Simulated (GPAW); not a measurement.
# A 8-layer slab of Cr(100): simulated STM images

What would a tunnelling microscope show on a 8-layer slab of Cr(100)?

Main program and level: GPAW 26.7.0; GPAW, PAW setups; slab in vacuum, relaxation, in the first sound run; inputs show where later runs differ.

## Step 1: The starting structure

The cell holds 8 atoms: 8 Cr. Its edges and angles: a = 2.880 Å, b = 2.880 Å, c = 26.080 Å, α = 90.0°, β = 90.0°, γ = 90.0°. Vacuum lies along c.

## Step 2: Relaxing the atoms

The atoms are relaxed first, since the surface dipole, and with it the work function, follows the positions of the outer layers. The lowest 4 atoms are held at bulk positions and keep their forces.

File run.py:

```python
import json
import numpy as np
from ase import Atoms
from ase.constraints import FixAtoms
from ase.optimize import BFGS
from gpaw import GPAW, PW

slab = Atoms(
    ['Cr', 'Cr', 'Cr', 'Cr', 'Cr', 'Cr', 'Cr', 'Cr'],
    positions=[
        [1.44000, 1.44000, 8.00000],
        [0.00000, 0.00000, 9.44000],
        [1.44000, 1.44000, 10.88000],
        [0.00000, 0.00000, 12.32000],
        [1.44000, 1.44000, 13.76000],
        [0.00000, 0.00000, 15.20000],
        [1.44000, 1.44000, 16.64000],
        [0.00000, 0.00000, 18.08000]],
    cell=[[2.88, 0.0, 0.0], [0.0, 2.88, 0.0], [0.0, 0.0, 26.08]],
    pbc=[True, True, False],
    magmoms=[2.0, -2.0, 2.0, -2.0, 2.0, -2.0, 2.0, -2.0])

slab.calc = GPAW(mode=PW(400), xc='PBE', kpts={'size': (11, 11, 1), 'gamma': True},
                 occupations={'name': 'fermi-dirac', 'width': 0.1}, nbands='160%',
                 convergence={'density': 1e-05}, maxiter=200,
                 poissonsolver={'dipolelayer': 'xy'},
                 symmetry={'tolerance': 1e-3, 'extra_ids': [1, 1, 1, 1, 0, 0, 0, 0]}, txt='slab.txt')
result = {}
slab.set_constraint(FixAtoms([0, 1, 2, 3]))
path = []
opt = BFGS(slab, maxstep=0.2)
opt.attach(lambda: path.append((slab.get_potential_energy(), slab.positions.tolist(), slab.get_forces().tolist())))
result['relaxed'] = bool(opt.run(fmax=0.03, steps=40))
result['path'] = path
energy = slab.get_potential_energy()
fermi = slab.calc.get_fermi_level()
v = slab.calc.get_electrostatic_potential().mean((0, 1)) - fermi
n = slab.calc.get_pseudo_density().mean((0, 1))
L = slab.cell[2, 2]
z = np.arange(len(v)) * L / len(v)
low, high = slab.positions[:, 2].min(), slab.positions[:, 2].max()
below, above = np.interp([low - 5.8, high + 5.8], z, v)
slopes = [np.interp(x, z, np.gradient(v, z)) for x in (low - 5.8, high + 5.8)]
eps = np.array([[slab.calc.get_eigenvalues(k, s) for k in range(len(slab.calc.get_ibz_k_points()))]
                for s in range(slab.calc.get_number_of_spins())]) - fermi
top, bottom = eps[eps < 0].max(), eps[eps > 0].min()
dipole = slab.get_dipole_moment()[2]
print(f'energy {energy:.4f} eV, Fermi level {fermi:.4f} eV, dipole {dipole:.5f} e A')
print(f'potential 5.8 A off the faces, from the Fermi level: lower {below:.4f} eV, upper {above:.4f} eV')
print(f'slope of the potential there: lower {slopes[0]:.5f}, upper {slopes[1]:.5f} eV/A')
print(f'nearest levels on the mesh: {top:.4f} and {bottom:.4f} eV')
print('magnetic moment', round(slab.get_magnetic_moment(), 3))
result.update(energy=energy, fermi=fermi, dipole=dipole, below=below, above=above, slopes=slopes, edges=[top, bottom],
              z=z.tolist(), v=v.tolist(), n=n.tolist(), positions=slab.positions.tolist(),
              forces=slab.get_forces(apply_constraint=False).tolist(), moments=slab.get_magnetic_moments().tolist())
json.dump(result, open('result.json', 'w'))
```

Launch:

```console
OMP_NUM_THREADS=1 OPENBLAS_NUM_THREADS=1 python run.py
```

The program printed:

```text
Step          Energy          fmax
BFGS:    0      -72.010247        0.435816
BFGS:    1      -72.014461        0.364880
BFGS:    2      -72.025872        0.078242
BFGS:    3      -72.026069        0.071987
BFGS:    4      -72.026821        0.029787
energy -71.9535 eV, Fermi level 2.8441 eV, dipole 0.00034 e A
potential 5.8 A off the faces, from the Fermi level: lower 3.6954 eV, upper 3.7117 eV
slope of the potential there: lower -0.00043, upper 0.00046 eV/A
nearest levels on the mesh: -0.0029 and 0.0072 eV
magnetic moment 0.065
```

Wall time 37 min (1 thread of Arm Neoverse V2, shared host); peak memory 0.32 GiB.

Relaxation path:

```csv
step,energy less that of the first step (eV),largest force (eV/Å)
1,0.0000,0.4358
2,-0.0044,0.3649
3,-0.0169,0.0782
4,-0.0171,0.0720
5,-0.0180,0.0298
```

The atoms that moved most (Å):

```csv
atom,dx,dy,dz,length
Cr8,0.000,0.000,-0.044,0.044
Cr7,0.000,0.000,0.039,0.039
Cr6,0.000,0.000,-0.015,0.015
Cr5,0.000,0.000,0.006,0.006
```

The relaxed structure:

```cif
data_structure
_symmetry_space_group_name_H-M 'P 1'
_symmetry_Int_Tables_number 1
_cell_length_a 2.8800
_cell_length_b 2.8800
_cell_length_c 26.0800
_cell_angle_alpha 90.000
_cell_angle_beta 90.000
_cell_angle_gamma 90.000
_cell_volume 216.32
loop_
_atom_site_label
_atom_site_type_symbol
_atom_site_fract_x
_atom_site_fract_y
_atom_site_fract_z
_atom_site_occupancy
Cr1 Cr 0.50000 0.50000 0.30675 1
Cr2 Cr 0.00000 0.00000 0.36196 1
Cr3 Cr 0.50000 0.50000 0.41718 1
Cr4 Cr 0.00000 0.00000 0.47239 1
Cr5 Cr 0.50000 0.50000 0.52785 1
Cr6 Cr 0.00000 0.00000 0.58225 1
Cr7 Cr 0.50000 0.50000 0.63953 1
Cr8 Cr 0.00000 0.00000 0.69156 1
```

This step gave:

```yaml
dipole_along_the_normal: 3.36e-4 e·Å
levels_nearest_the_fermi_level_on_the_mesh: -0.002885, 0.007164 eV from the Fermi level
upper_work_function: 3.712 eV
lower_work_function: 3.695 eV
site_moments: 2.673, -1.666, 1.355, -1.333, 1.306, -1.394, 1.614, -2.520 μB
sum_of_the_site_moments: 0.03608 μB
```

The electrostatic potential energy of an electron (without an applied field's), less the Fermi level, planar mean oscillates, so the rows of the table below give means over windows of 1.46 Å about each position, cut where the curve ends. Its maxima inside the range that stand out by 2 % of the span (Å: eV): 8.8: -6.68, 10.1: -6.76, 11.6: -6.60, 13.0: -6.52, 14.5: -6.92, 16.0: -6.00, 17.3: -7.92. Its minima: 8.0: -15.0, 9.5: -15.4, 10.8: -15.3, 12.3: -15.3, 13.8: -15.4, 15.2: -15.2, 16.7: -15.6, 18.0: -15.2.

Electrostatic potential energy of an electron (without an applied field's), less the Fermi level, planar mean against z; means over each step:

z (Å), electrostatic potential energy of an electron (without an applied field's), less the Fermi level, planar mean (eV) and a bar from the least value:
```
     0.73        3.7 ##############################
     2.19        3.7 ##############################
     3.65        3.7 ##############################
     5.11        3.6 ##############################
     6.57        1.7 ##########################
     8.03      -10.0 ##
     9.49      -10.8 #
    10.95      -10.7 #
    12.41      -10.7 #
    13.87      -10.8 #
    15.33      -10.6 #
    16.79      -11.1 
    18.25       -9.2 ####
    19.71        2.6 ############################
    21.17        3.7 ##############################
    22.63        3.7 ##############################
    24.09        3.7 ##############################
    25.55        3.7 ##############################
```

The pseudo valence density, planar mean oscillates, so the rows of the table below give means over windows of 1.46 Å about each position, cut where the curve ends. Its maxima inside the range that stand out by 2 % of the span (Å: e/Å³): 7.9: 0.589, 9.4: 0.608, 10.8: 0.616, 12.3: 0.615, 13.8: 0.617, 15.2: 0.611, 16.7: 0.617, 17.9: 0.600. Its minima: 8.8: 0.422, 10.2: 0.419, 11.7: 0.422, 13.1: 0.420, 14.4: 0.431, 15.9: 0.397, 17.3: 0.458.

The pseudo valence density, planar mean by z; means over each step:

```csv
z (Å),"pseudo valence density, planar mean (e/Å³)"
2.19,4.0e-6
3.65,9.3e-5
5.11,0.00223
6.57,0.0550
8.03,0.450
9.49,0.500
10.95,0.502
12.41,0.500
13.87,0.505
15.33,0.494
16.79,0.511
18.25,0.412
19.71,0.0308
21.17,0.00129
22.63,5.4e-5
```

Site moment by atom:

```csv
atom,site moment (μB)
Cr1,2.67
Cr2,-1.67
Cr3,1.36
Cr4,-1.33
Cr5,1.31
Cr6,-1.39
Cr7,1.61
Cr8,-2.52
```

The relaxation lowered the energy of the cell by 0.0180 eV (energies extrapolated to zero smearing; the optimiser's log prints free energies). The largest force left on a free atom is 0.030 eV/Å.

## Step 3: The slab's potential

With the geometry fixed, the planar mean of the potential gives the vacuum level on each side.

This step: GPAW, PAW setups; slab in vacuum (GPAW 26.7.0).

Edit run.py of step 2 so:

```diff
@@ -3,4 +3,3 @@
 from ase import Atoms
-from ase.constraints import FixAtoms
-from ase.optimize import BFGS
+from ase.dft.stm import STM
 from gpaw import GPAW, PW
@@ -14,6 +13,6 @@
         [0.00000, 0.00000, 12.32000],
-        [1.44000, 1.44000, 13.76000],
-        [0.00000, 0.00000, 15.20000],
-        [1.44000, 1.44000, 16.64000],
-        [0.00000, 0.00000, 18.08000]],
+        [1.44000, 1.44000, 13.76640],
+        [0.00000, 0.00000, 15.18518],
+        [1.44000, 1.44000, 16.67896],
+        [0.00000, -0.00000, 18.03601]],
     cell=[[2.88, 0.0, 0.0], [0.0, 2.88, 0.0], [0.0, 0.0, 26.08]],
@@ -26,10 +25,4 @@
                  poissonsolver={'dipolelayer': 'xy'},
-                 symmetry={'tolerance': 1e-3, 'extra_ids': [1, 1, 1, 1, 0, 0, 0, 0]}, txt='slab.txt')
+                 symmetry={'tolerance': 1e-3}, txt='slab.txt')
 result = {}
-slab.set_constraint(FixAtoms([0, 1, 2, 3]))
-path = []
-opt = BFGS(slab, maxstep=0.2)
-opt.attach(lambda: path.append((slab.get_potential_energy(), slab.positions.tolist(), slab.get_forces().tolist())))
-result['relaxed'] = bool(opt.run(fmax=0.03, steps=40))
-result['path'] = path
 energy = slab.get_potential_energy()
@@ -55,2 +48,16 @@
               forces=slab.get_forces(apply_constraint=False).tolist(), moments=slab.get_magnetic_moments().tolist())
+
+# Images need the states of the whole zone, up to time reversal
+slab.calc = slab.calc.fixed_density(symmetry={'point_group': False}, txt='states.txt', nbands='250%',
+                                    convergence={'bands': 'CBM+1.3'})
+stm = STM(slab)
+result['stm'] = []
+for bias in [-1.0, 1.0]:
+    height = high + 4.0
+    current = stm.get_averaged_current(bias, height)
+    x, y, h = stm.scan(bias, current)
+    i, f = divmod(height / L * stm.ldos.shape[2], 1)
+    I = abs((1 - f) * stm.ldos[:, :, int(i)] + f * stm.ldos[:, :, int(i) + 1])
+    print(f'bias {bias} V: mean current at 4.0 A {current:.4e}, corrugation {np.ptp(h):.4f} A')
+    result['stm'].append(dict(bias=bias, current=current, h=(h - high).tolist(), I=I.tolist()))
 json.dump(result, open('result.json', 'w'))
```

The program printed:

```text
energy -71.9535 eV, Fermi level 2.8441 eV, dipole 0.00041 e A
potential 5.8 A off the faces, from the Fermi level: lower 3.6955 eV, upper 3.7116 eV
slope of the potential there: lower -0.00044, upper 0.00047 eV/A
nearest levels on the mesh: -0.0029 and 0.0072 eV
magnetic moment 0.065
bias -1.0 V: mean current at 4.0 A 9.1956e-05, corrugation 0.0119 A
bias 1.0 V: mean current at 4.0 A 2.7257e-04, corrugation 0.0436 A
```

It took 27 min on 1 thread; peak memory 0.9 GiB.

This step gave:

| Item | Value |
| --- | --- |
| dipole along the normal | 4.12e-4 e·Å |
| levels nearest the Fermi level on the mesh | -0.002864, 0.007176 eV from the Fermi level |
| lower work function | 3.696 eV |
| site moments | 2.673, -1.666, 1.355, -1.333, 1.306, -1.394, 1.615, -2.520 μB |
| corrugation -1 | 0.01188 Å |
| corrugation 1 | 0.04358 Å |
| sum of the site moments | 0.03616 μB |

The electrostatic potential energy of an electron (without an applied field's), less the Fermi level, planar mean oscillates, so the rows of the table below give means over windows of 1.46 Å about each position, cut where the curve ends. Its maxima inside the range that stand out by 2 % of the span (Å: eV): 8.8: -6.68, 10.1: -6.76, 11.6: -6.60, 13.0: -6.52, 14.5: -6.92, 16.0: -6.00, 17.3: -7.93. Its minima: 8.0: -15.0, 9.5: -15.4, 10.8: -15.3, 12.3: -15.3, 13.8: -15.4, 15.2: -15.2, 16.7: -15.6, 18.0: -15.2.

Table of electrostatic potential energy of an electron (without an applied field's), less the Fermi level, planar mean by z; means over each step:

```csv
z (Å),"electrostatic potential energy of an electron (without an applied field's), less the Fermi level, planar mean (eV)"
0.73,3.70
2.19,3.70
3.65,3.69
5.11,3.61
6.57,1.71
8.03,-10.0
9.49,-10.8
10.95,-10.7
12.41,-10.7
13.87,-10.8
15.33,-10.6
16.79,-11.1
18.25,-9.21
19.71,2.56
21.17,3.66
22.63,3.71
24.09,3.71
25.55,3.71
```

The pseudo valence density, planar mean oscillates, so the rows of the table below give means over windows of 1.46 Å about each position, cut where the curve ends. Its maxima inside the range that stand out by 2 % of the span (Å: e/Å³): 7.9: 0.589, 9.4: 0.608, 10.8: 0.616, 12.3: 0.615, 13.8: 0.617, 15.2: 0.611, 16.7: 0.617, 17.9: 0.600. Its minima: 8.8: 0.422, 10.2: 0.419, 11.7: 0.422, 13.1: 0.420, 14.4: 0.431, 15.9: 0.397, 17.3: 0.458.

Table of pseudo valence density, planar mean by z; means over each step:

z (Å), pseudo valence density, planar mean (e/Å³) and a bar:
```
     2.19      0.000 
     3.65      0.000 
     5.11      0.002 
     6.57      0.055 ###
     8.03      0.450 ##########################
     9.49      0.500 #############################
    10.95      0.502 #############################
    12.41      0.500 #############################
    13.87      0.505 ##############################
    15.33      0.494 #############################
    16.79      0.511 ##############################
    18.25      0.412 ########################
    19.71      0.031 ##
    21.17      0.001 
    22.63      0.000
```

Tip height over the top atom over a1 and a2. Sample bias -1 V, constant current at the mean current 4.0 Å over the top atom.

Ten even steps from '0' (3.994 Å) to '9' (4.006 Å):
```
99986531356899
99975443445799
88765421245678
76555410145556
55444210124445
23421122211243
01310023200131
23421122211243
55444210124445
76555410145556
88765421245678
99975443445799
99986531356899
89987520257899
```
Columns: a1 from 0 to 0.929; rows upwards: a2 from 0 to 0.929.

Local density of states summed over the bias window over a1 and a2. Sample bias -1 V, constant height 4.0 Å over the top atom.

Ten even steps from '0' (9.08 × 1e-5 arbitrary) to '9' (9.31 × 1e-5 arbitrary):
```
99976531356799
99975432345799
87765421245677
76555310135556
65443210123445
23321122211233
01210023200121
23321122211233
65443210123445
76555310135556
87765421245677
99975432345799
99976531356799
89987620267899
```
Columns: a1 from 0 to 0.929; rows upwards: a2 from 0 to 0.929.

Tip height over the top atom over a1 and a2. Sample bias 1 V, constant current at the mean current 4.0 Å over the top atom.

Ten even steps from '_' (3.977 Å) to '@' (4.021 Å):
```
@@@@@@%%**++======++**%%@@@@
@@@@%%##**++------++**##%%@@
%%%%####++==::::::==++####%%
##****++==--::::::--==++****
++++++==--::::..::::--==++++
++==--::::::..__..::::::--==
====--::::..______..::::--==
++==--::::::..__..::::::--==
++++++==--::::..::::--==++++
##****++==--::::::--==++****
%%%%####++==::::::==++####%%
@@@@%%##**++------++**##%%@@
@@@@@@%%**++======++**%%@@@@
@@@@@@%%##++++==++++##%%@@@@
```
Columns: a1 from 0 to 0.929; rows upwards: a2 from 0 to 0.929.

Local density of states summed over the bias window over a1 and a2. Sample bias 1 V, constant height 4.0 Å over the top atom.

Ten even steps from '_' (2.62 × 1e-4 arbitrary) to '@' (2.84 × 1e-4 arbitrary):
```
@@@@@@%%**==------==**%%@@@@
@@@@%%##**==::::::==**##%%@@
%%%%##**++--::..::--++**##%%
******++--::......::--++****
++====--::::......::::--====
==--::::....______....::::--
==--::......______......::--
==--::::....______....::::--
++====--::::......::::--====
******++--::......::--++****
%%%%##**++--::..::--++**##%%
@@@@%%##**==::::::==**##%%@@
@@@@@@%%**==------==**%%@@@@
@@@@@@%%**++======++**%%@@@@
```
Columns: a1 from 0 to 0.929; rows upwards: a2 from 0 to 0.929.

Force by atom:

```csv
atom,x (eV/Å),y (eV/Å),z (eV/Å),size
Cr1,0.000,0.000,0.305,0.305
Cr2,0.000,0.000,-0.433,0.433
Cr3,0.000,0.000,0.199,0.199
Cr4,0.000,0.000,0.007,0.007
Cr5,0.000,0.000,-0.029,0.029
Cr6,0.000,0.000,-0.012,0.012
Cr7,0.000,0.000,-0.023,0.023
Cr8,0.000,0.000,-0.016,0.016
```

The potential is flat to 4.7e-4 eV/Å where it is read, so the vacuum is wide enough.

## Step 4: Outcome

| Item | Value |
| --- | --- |
| work function, upper and lower face | 3.712 and 3.696 eV |
| dipole along the normal | 4.1e-4 e Å, near the numerical noise |
| corrugation at -1 V | 0.0119 Å |
| corrugation at 1 V | 0.0436 Å |

What this shows: In GPAW's constant-current maps the tip height varies by under 0.05 Å at every bias shown (0.044 Å at most), which is near the numerical ripple of the maps: an s-wave tip would see an almost flat surface. Negative sample bias images filled states, positive bias empty ones. The measured value for polycrystalline Cr, which weights the faces of low work function, is 4.5 eV (as compiled in "Anisotropic work function of elemental crystals", 2019, arxiv:1902.07811); the relaxed upper face lies 0.79 eV under it with PBE. Measured work functions scatter by a tenth of an eV or more between methods. The images are of Tersoff-Hamann type: an s-wave tip, no tip-sample forces, heights closer than in a microscope. The small printed dipole stands for a step of -9.0 meV from the lower to the upper face, and the probes find 16 meV; values this small are near the numerical noise of both. One magnetic start was tried; another order may lie lower. The in-plane lattice was kept as typed, which isn't the functional's own and leaves some strain; spin-orbit coupling and temperature are left out.

[Logs are printed without paths, hosts, clocks, repeated set-up lines and the standing remarks that a program may print on its own settings, such as how far it seeks lower states.]

[Hosts, paths, dates, database ids (printed as entryN), source tags and the programs' standing remarks are cut or masked in the printed files.]
